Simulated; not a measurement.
**Formation energy and levels of the substitutional impurity Pb_Ga in GaN (P6_3mc)**

Aim: at which Fermi levels does Pb_Ga in GaN (P6_3mc) change its charge? The model is a cell of 72 host atoms with 1 Ga taken out and 1 Pb put in.

Main program and level: unnamed code; place-levels on r2SCAN runs: charge-transition levels and formation energies with image-charge correction and potential alignment at the atomic sites; PAW set soft_1.

**What experiment says.**

For GaN, wurtzite (quoted literature value, sample not specified), “Momentum selectivity and anisotropy effects in the nitrogen K-edge resonant inelastic X-ray scattering from GaN” (2004, arxiv:cond-mat/0412304) quotes earlier work: band gap (experimental optical band gap (direct, Gamma)) 3.4 eV [Rounded literature optical gap quoted in passing for comparison with the calculation …].

## 1. The structure

The cell holds 72 atoms: 35 Ga, 36 N and 1 Pb. Its edges and angles: a = 9.550 Å, b = 9.550 Å, c = 10.368 Å, α = 90.0°, β = 90.0°, γ = 120.0°. It derives from GaN (space group P6_3mc). Nearest the centre at fractional (0.444, 0.556, 0.500): Pb34 at 0.00 Å, N11 at 1.95 Å, N43 at 1.95 Å, N35 at 1.95 Å, N40 at 1.95 Å, Ga9 at 3.18 Å, Ga13 at 3.18 Å, Ga41 at 3.18 Å.

As a file:

```xyz
72
Lattice="9.5498 0.0000 0.0000 -4.7749 8.2704 0.0000 0.0000 0.0000 10.3677" Properties=species:S:1:pos:R:3 pbc="T T T"
Ga    1.5916    0.9189    2.5873
Ga    0.0000    1.8379    5.1792
N     1.5916    0.9189    4.5405
N     0.0000    1.8379    1.9486
Ga    1.5916    0.9189    7.7711
Ga    0.0000    1.8379   10.3630
N     1.5916    0.9189    9.7243
N     0.0000    1.8379    7.1324
Ga    0.0000    3.6757    2.5873
Ga   -1.5916    4.5947    5.1792
N     0.0000    3.6757    4.5405
N    -1.5916    4.5947    1.9486
Ga    0.0000    3.6757    7.7711
Ga   -1.5916    4.5947   10.3630
N     0.0000    3.6757    9.7243
N    -1.5916    4.5947    7.1324
Ga   -1.5916    6.4325    2.5873
Ga   -3.1833    7.3515    5.1792
N    -1.5916    6.4325    4.5405
N    -3.1833    7.3515    1.9486
Ga   -1.5916    6.4325    7.7711
Ga   -3.1833    7.3515   10.3630
N    -1.5916    6.4325    9.7243
N    -3.1833    7.3515    7.1324
Ga    4.7749    0.9189    2.5873
Ga    3.1833    1.8379    5.1792
N     4.7749    0.9189    4.5405
N     3.1833    1.8379    1.9486
Ga    4.7749    0.9189    7.7711
Ga    3.1833    1.8379   10.3630
N     4.7749    0.9189    9.7243
N     3.1833    1.8379    7.1324
Ga    3.1833    3.6757    2.5873
Pb    1.5916    4.5947    5.1792
N     3.1833    3.6757    4.5405
N     1.5916    4.5947    1.9486
Ga    3.1833    3.6757    7.7711
Ga    1.5916    4.5947   10.3630
N     3.1833    3.6757    9.7243
N     1.5916    4.5947    7.1324
Ga    1.5916    6.4325    2.5873
Ga    0.0000    7.3515    5.1792
N     1.5916    6.4325    4.5405
N     0.0000    7.3515    1.9486
Ga    1.5916    6.4325    7.7711
Ga    0.0000    7.3515   10.3630
N     1.5916    6.4325    9.7243
N     0.0000    7.3515    7.1324
Ga    7.9582    0.9189    2.5873
Ga    6.3665    1.8379    5.1792
N     7.9582    0.9189    4.5405
N     6.3665    1.8379    1.9486
Ga    7.9582    0.9189    7.7711
Ga    6.3665    1.8379   10.3630
N     7.9582    0.9189    9.7243
N     6.3665    1.8379    7.1324
Ga    6.3665    3.6757    2.5873
Ga    4.7749    4.5947    5.1792
N     6.3665    3.6757    4.5405
N     4.7749    4.5947    1.9486
Ga    6.3665    3.6757    7.7711
Ga    4.7749    4.5947   10.3630
N     6.3665    3.6757    9.7243
N     4.7749    4.5947    7.1324
Ga    4.7749    6.4325    2.5873
Ga    3.1833    7.3515    5.1792
N     4.7749    6.4325    4.5405
N     3.1833    7.3515    1.9486
Ga    4.7749    6.4325    7.7711
Ga    3.1833    7.3515   10.3630
N     4.7749    6.4325    9.7243
N     3.1833    7.3515    7.1324
```

Screening for the image-charge correction: ε∞ = (5.83, 5.83, 6.02), ε0 = (10.10, 10.10, 11.19), computed on the host (DFPT, PBEsol, on the r2SCAN cell), and a cell off the functional's own equilibrium shifts the ionic part.

The cell's shortest repeat is 9.5 Å.

## 2. What was run first

Levels follow from differences of total energies between charge states, each relaxed by itself.

Random displacements of about 0.05 Å break the site symmetry at the start, so that the relaxation can reach a distorted minimum if there is one. Forces are taken at one point at (¼, ¼, ¼). The cell holds 1 electron more than the neutral one, with a uniform background that keeps it neutral on the whole.

The sampling was tested on the host first: at the k-points planned (1x1x1 shifted 0.25 0.25 0.25) its energy lies -0.023 eV an atom from the dense-mesh value, a large miss, so this sampling is coarse for the host.

One state's input; the others differ in charge, spin, start and seed, and in occupations where the table says so.

Contents of qm1.relax/input.yaml:

```yaml
crystal:
  lattice:
    - [9.54981763, 0.0, 0.0]
    - [-4.77490882, 8.27038467, 0.0]
    - [0.0, 0.0, 10.36766323]
  atoms:
    - { symbol: Ga, position: [0.22222222, 0.11111111, 0.24955312] }
    - { symbol: Ga, position: [0.11111111, 0.22222222, 0.49955312] }
    - { symbol: "N", position: [0.22222222, 0.11111111, 0.43794688] }
    - { symbol: "N", position: [0.11111111, 0.22222222, 0.18794688] }
    - { symbol: Ga, position: [0.22222222, 0.11111111, 0.74955312] }
    - { symbol: Ga, position: [0.11111111, 0.22222222, 0.99955312] }
    - { symbol: "N", position: [0.22222222, 0.11111111, 0.93794688] }
    - { symbol: "N", position: [0.11111111, 0.22222222, 0.68794688] }
    - { symbol: Ga, position: [0.22222222, 0.44444444, 0.24955312] }
    - { symbol: Ga, position: [0.11111111, 0.55555556, 0.49955312] }
    - { symbol: "N", position: [0.22222222, 0.44444444, 0.43794688] }
    - { symbol: "N", position: [0.11111111, 0.55555556, 0.18794688] }
    - { symbol: Ga, position: [0.22222222, 0.44444444, 0.74955312] }
    - { symbol: Ga, position: [0.11111111, 0.55555556, 0.99955312] }
    - { symbol: "N", position: [0.22222222, 0.44444444, 0.93794688] }
    - { symbol: "N", position: [0.11111111, 0.55555556, 0.68794688] }
    - { symbol: Ga, position: [0.22222222, 0.77777778, 0.24955312] }
    - { symbol: Ga, position: [0.11111111, 0.88888889, 0.49955312] }
    - { symbol: "N", position: [0.22222222, 0.77777778, 0.43794688] }
    - { symbol: "N", position: [0.11111111, 0.88888889, 0.18794688] }
    - { symbol: Ga, position: [0.22222222, 0.77777778, 0.74955312] }
    - { symbol: Ga, position: [0.11111111, 0.88888889, 0.99955312] }
    - { symbol: "N", position: [0.22222222, 0.77777778, 0.93794688] }
    - { symbol: "N", position: [0.11111111, 0.88888889, 0.68794688] }
    - { symbol: Ga, position: [0.55555556, 0.11111111, 0.24955312] }
    - { symbol: Ga, position: [0.44444444, 0.22222222, 0.49955312] }
    - { symbol: "N", position: [0.55555556, 0.11111111, 0.43794688] }
    - { symbol: "N", position: [0.44444444, 0.22222222, 0.18794688] }
    - { symbol: Ga, position: [0.55555556, 0.11111111, 0.74955312] }
    - { symbol: Ga, position: [0.44444444, 0.22222222, 0.99955312] }
    - { symbol: "N", position: [0.55555556, 0.11111111, 0.93794688] }
    - { symbol: "N", position: [0.44444444, 0.22222222, 0.68794688] }
    - { symbol: Ga, position: [0.55555556, 0.44444444, 0.24955312] }
    - { symbol: Pb, position: [0.44444444, 0.55555556, 0.49955312] }
    - { symbol: "N", position: [0.55555556, 0.44444444, 0.43794688] }
    - { symbol: "N", position: [0.44444444, 0.55555556, 0.18794688] }
    - { symbol: Ga, position: [0.55555556, 0.44444444, 0.74955312] }
    - { symbol: Ga, position: [0.44444444, 0.55555556, 0.99955312] }
    - { symbol: "N", position: [0.55555556, 0.44444444, 0.93794688] }
    - { symbol: "N", position: [0.44444444, 0.55555556, 0.68794688] }
    - { symbol: Ga, position: [0.55555556, 0.77777778, 0.24955312] }
    - { symbol: Ga, position: [0.44444444, 0.88888889, 0.49955312] }
    - { symbol: "N", position: [0.55555556, 0.77777778, 0.43794688] }
    - { symbol: "N", position: [0.44444444, 0.88888889, 0.18794688] }
    - { symbol: Ga, position: [0.55555556, 0.77777778, 0.74955312] }
    - { symbol: Ga, position: [0.44444444, 0.88888889, 0.99955312] }
    - { symbol: "N", position: [0.55555556, 0.77777778, 0.93794688] }
    - { symbol: "N", position: [0.44444444, 0.88888889, 0.68794688] }
    - { symbol: Ga, position: [0.88888889, 0.11111111, 0.24955312] }
    - { symbol: Ga, position: [0.77777778, 0.22222222, 0.49955312] }
    - { symbol: "N", position: [0.88888889, 0.11111111, 0.43794688] }
    - { symbol: "N", position: [0.77777778, 0.22222222, 0.18794688] }
    - { symbol: Ga, position: [0.88888889, 0.11111111, 0.74955312] }
    - { symbol: Ga, position: [0.77777778, 0.22222222, 0.99955312] }
    - { symbol: "N", position: [0.88888889, 0.11111111, 0.93794688] }
    - { symbol: "N", position: [0.77777778, 0.22222222, 0.68794688] }
    - { symbol: Ga, position: [0.88888889, 0.44444444, 0.24955312] }
    - { symbol: Ga, position: [0.77777778, 0.55555556, 0.49955312] }
    - { symbol: "N", position: [0.88888889, 0.44444444, 0.43794688] }
    - { symbol: "N", position: [0.77777778, 0.55555556, 0.18794688] }
    - { symbol: Ga, position: [0.88888889, 0.44444444, 0.74955312] }
    - { symbol: Ga, position: [0.77777778, 0.55555556, 0.99955312] }
    - { symbol: "N", position: [0.88888889, 0.44444444, 0.93794688] }
    - { symbol: "N", position: [0.77777778, 0.55555556, 0.68794688] }
    - { symbol: Ga, position: [0.88888889, 0.77777778, 0.24955312] }
    - { symbol: Ga, position: [0.77777778, 0.88888889, 0.49955312] }
    - { symbol: "N", position: [0.88888889, 0.77777778, 0.43794688] }
    - { symbol: "N", position: [0.77777778, 0.88888889, 0.18794688] }
    - { symbol: Ga, position: [0.88888889, 0.77777778, 0.74955312] }
    - { symbol: Ga, position: [0.77777778, 0.88888889, 0.99955312] }
    - { symbol: "N", position: [0.88888889, 0.77777778, 0.93794688] }
    - { symbol: "N", position: [0.77777778, 0.88888889, 0.68794688] }
  host:
    repeats: [3, 3, 2]
    atoms:
      - { symbol: Ga, position: [0.66666667, 0.33333333, 0.49910624] }
      - { symbol: Ga, position: [0.33333333, 0.66666667, 0.99910624] }
      - { symbol: "N", position: [0.66666667, 0.33333333, 0.87589376] }
      - { symbol: "N", position: [0.33333333, 0.66666667, 0.37589376] }
total_charge: -1
basis:
  ecutwfc: 500
  xc_grid: 2
hamiltonian:
  xc: r2scan
  pseudopotentials: { kind: paw, paw: { folder: soft_1 } }
kpoints:
  mp_grid: { grid: [1, 1, 1], shift: [0.25, 0.25, 0.25] }
scf:
  occupations: { method: fixed }
  max_iter: 100
output:
  forces: true
  charged_corrections:
    epsilon: [5.83, 5.83, 6.02]
    static_epsilon: [10.1, 10.1, 11.19]
    defect_position: [0.444444, 0.555556, 0.499553]
relax:
  f_tol: 0.02
  max_steps: 80
  random_displacement: { amplitude: 0.05, seed: 2140 }
checkpoint:
  write: "../qm1.relax.run"
  compress: false
  write_wavefunctions: true
  write_every: 100000
```

The run is started by

```bash
> dft run input.yaml --threads 4 --pin off --max-ram 15073MiB --backend cpu --events-out ev --progress --plain --runs-dir out
```

Defect states can disperse in a cell of this size, so the energy is taken again at a 2×2×2 shifted mesh, on the relaxed structure.

The run of this state that the levels use, under r2SCAN:

Contents of qm1.point/input.yaml:

```yaml
crystal:
  checkpoint: "../qm1.relax.run"
  host: checkpoint
total_charge: -1
basis:
  ecutwfc: 500
  xc_grid: 2
hamiltonian:
  xc: r2scan
  pseudopotentials: { kind: paw, paw: { folder: soft_1 } }
kpoints:
  mp_grid: { grid: [2, 2, 2], shift: [0.5, 0.5, 0.5] }
scf:
  occupations: { method: fermi_dirac, width: 0.01 }
  max_iter: 100
output:
  forces: true
  eigenvalues: true
  charged_corrections:
    epsilon: [5.83, 5.83, 6.02]
    static_epsilon: [10.1, 10.1, 11.19]
    defect_position: [0.444444, 0.555556, 0.499553]
  eigenstates: { localisation: true }
  populations: true
  band_densities: [{ bands: [v1, v1] }, { bands: [c1, c1] }]
  write_density: true
  write_potential: true
  volumetric_format: npy
  elf: true
checkpoint:
  read: "../qm1.relax.run"
  write: "../qm1.point.run"
  compress: false
  write_wavefunctions: false
  write_every: 100000
```

Relaxations under r2SCAN at one point at (¼, ¼, ¼); times on 4 threads of Arm Neoverse V2, shared host:

| charge | moment (μB) | occupations | outcome | steps | largest displacement against the far atoms (Å) | time |
| --- | --- | --- | --- | --- | --- | --- |
| −1 | 0 | fixed | converged | 11 | 0.77 | 4.9 min |
| 0 | 1 | fixed | converged | 7 | 0.35 | 7.4 min |
| +1 | 0 | fixed | converged | 5 | 0.19 | 2.5 min |
| +1 | 2 | fixed | converged | 6 | 0.33 | 6.5 min |

Single points under r2SCAN at a 2×2×2 shifted mesh; times on 4 threads of Arm Neoverse V2, shared host:

| charge | moment (μB) | occupations | outcome | time |
| --- | --- | --- | --- | --- |
| −1 | 0 | fermi-dirac | converged | 3.1 min |
| 0 | 1 | fermi-dirac | converged | 5.5 min |
| +1 | 0 | fermi-dirac | converged | 2.8 min |
| +1 | 2 | fermi-dirac | converged | 7 min |

Distances (Å) from Pb34 to the nearest atoms after relaxation with r2SCAN:

| charge | moment (μB) | 1. | 2. | 3. | 4. | 5. | 6. |
| --- | --- | --- | --- | --- | --- | --- | --- |
| −1 | 0 | N 2.28 | N 2.28 | N 2.28 | N 2.56 | Ga 3.16 | Ga 3.17 |
| 0 | 1 | N 2.22 | N 2.22 | N 2.22 | N 2.27 | Ga 3.21 | Ga 3.21 |
| +1 | 0 | N 2.12 | N 2.13 | N 2.13 | N 2.14 | N 3.20 | Ga 3.23 |
| +1 | 2 | N 2.22 | N 2.23 | N 2.25 | N 2.25 | Ga 3.22 | Ga 3.22 |

(Continued in part 2 of 2.)

[Logs are printed without paths, hosts, clocks, repeated set-up lines and the standing remarks that a program may print on its own settings, such as how far it seeks lower states.]

[Hosts, paths, dates, database ids (printed as entryN), source tags and the programs' standing remarks are cut or masked in the printed files.]

[Where a table of states has a column of steps, it counts the stored structures, which are thinned; the runs took as many ionic steps or more.]

[A defect's name tells the site on which it was built; relaxed atoms can leave that site.]

[For some hosts the program warned that the k-mesh of the response run may be too coarse for force constants and the static dielectric constant; such warnings are not shown here.]
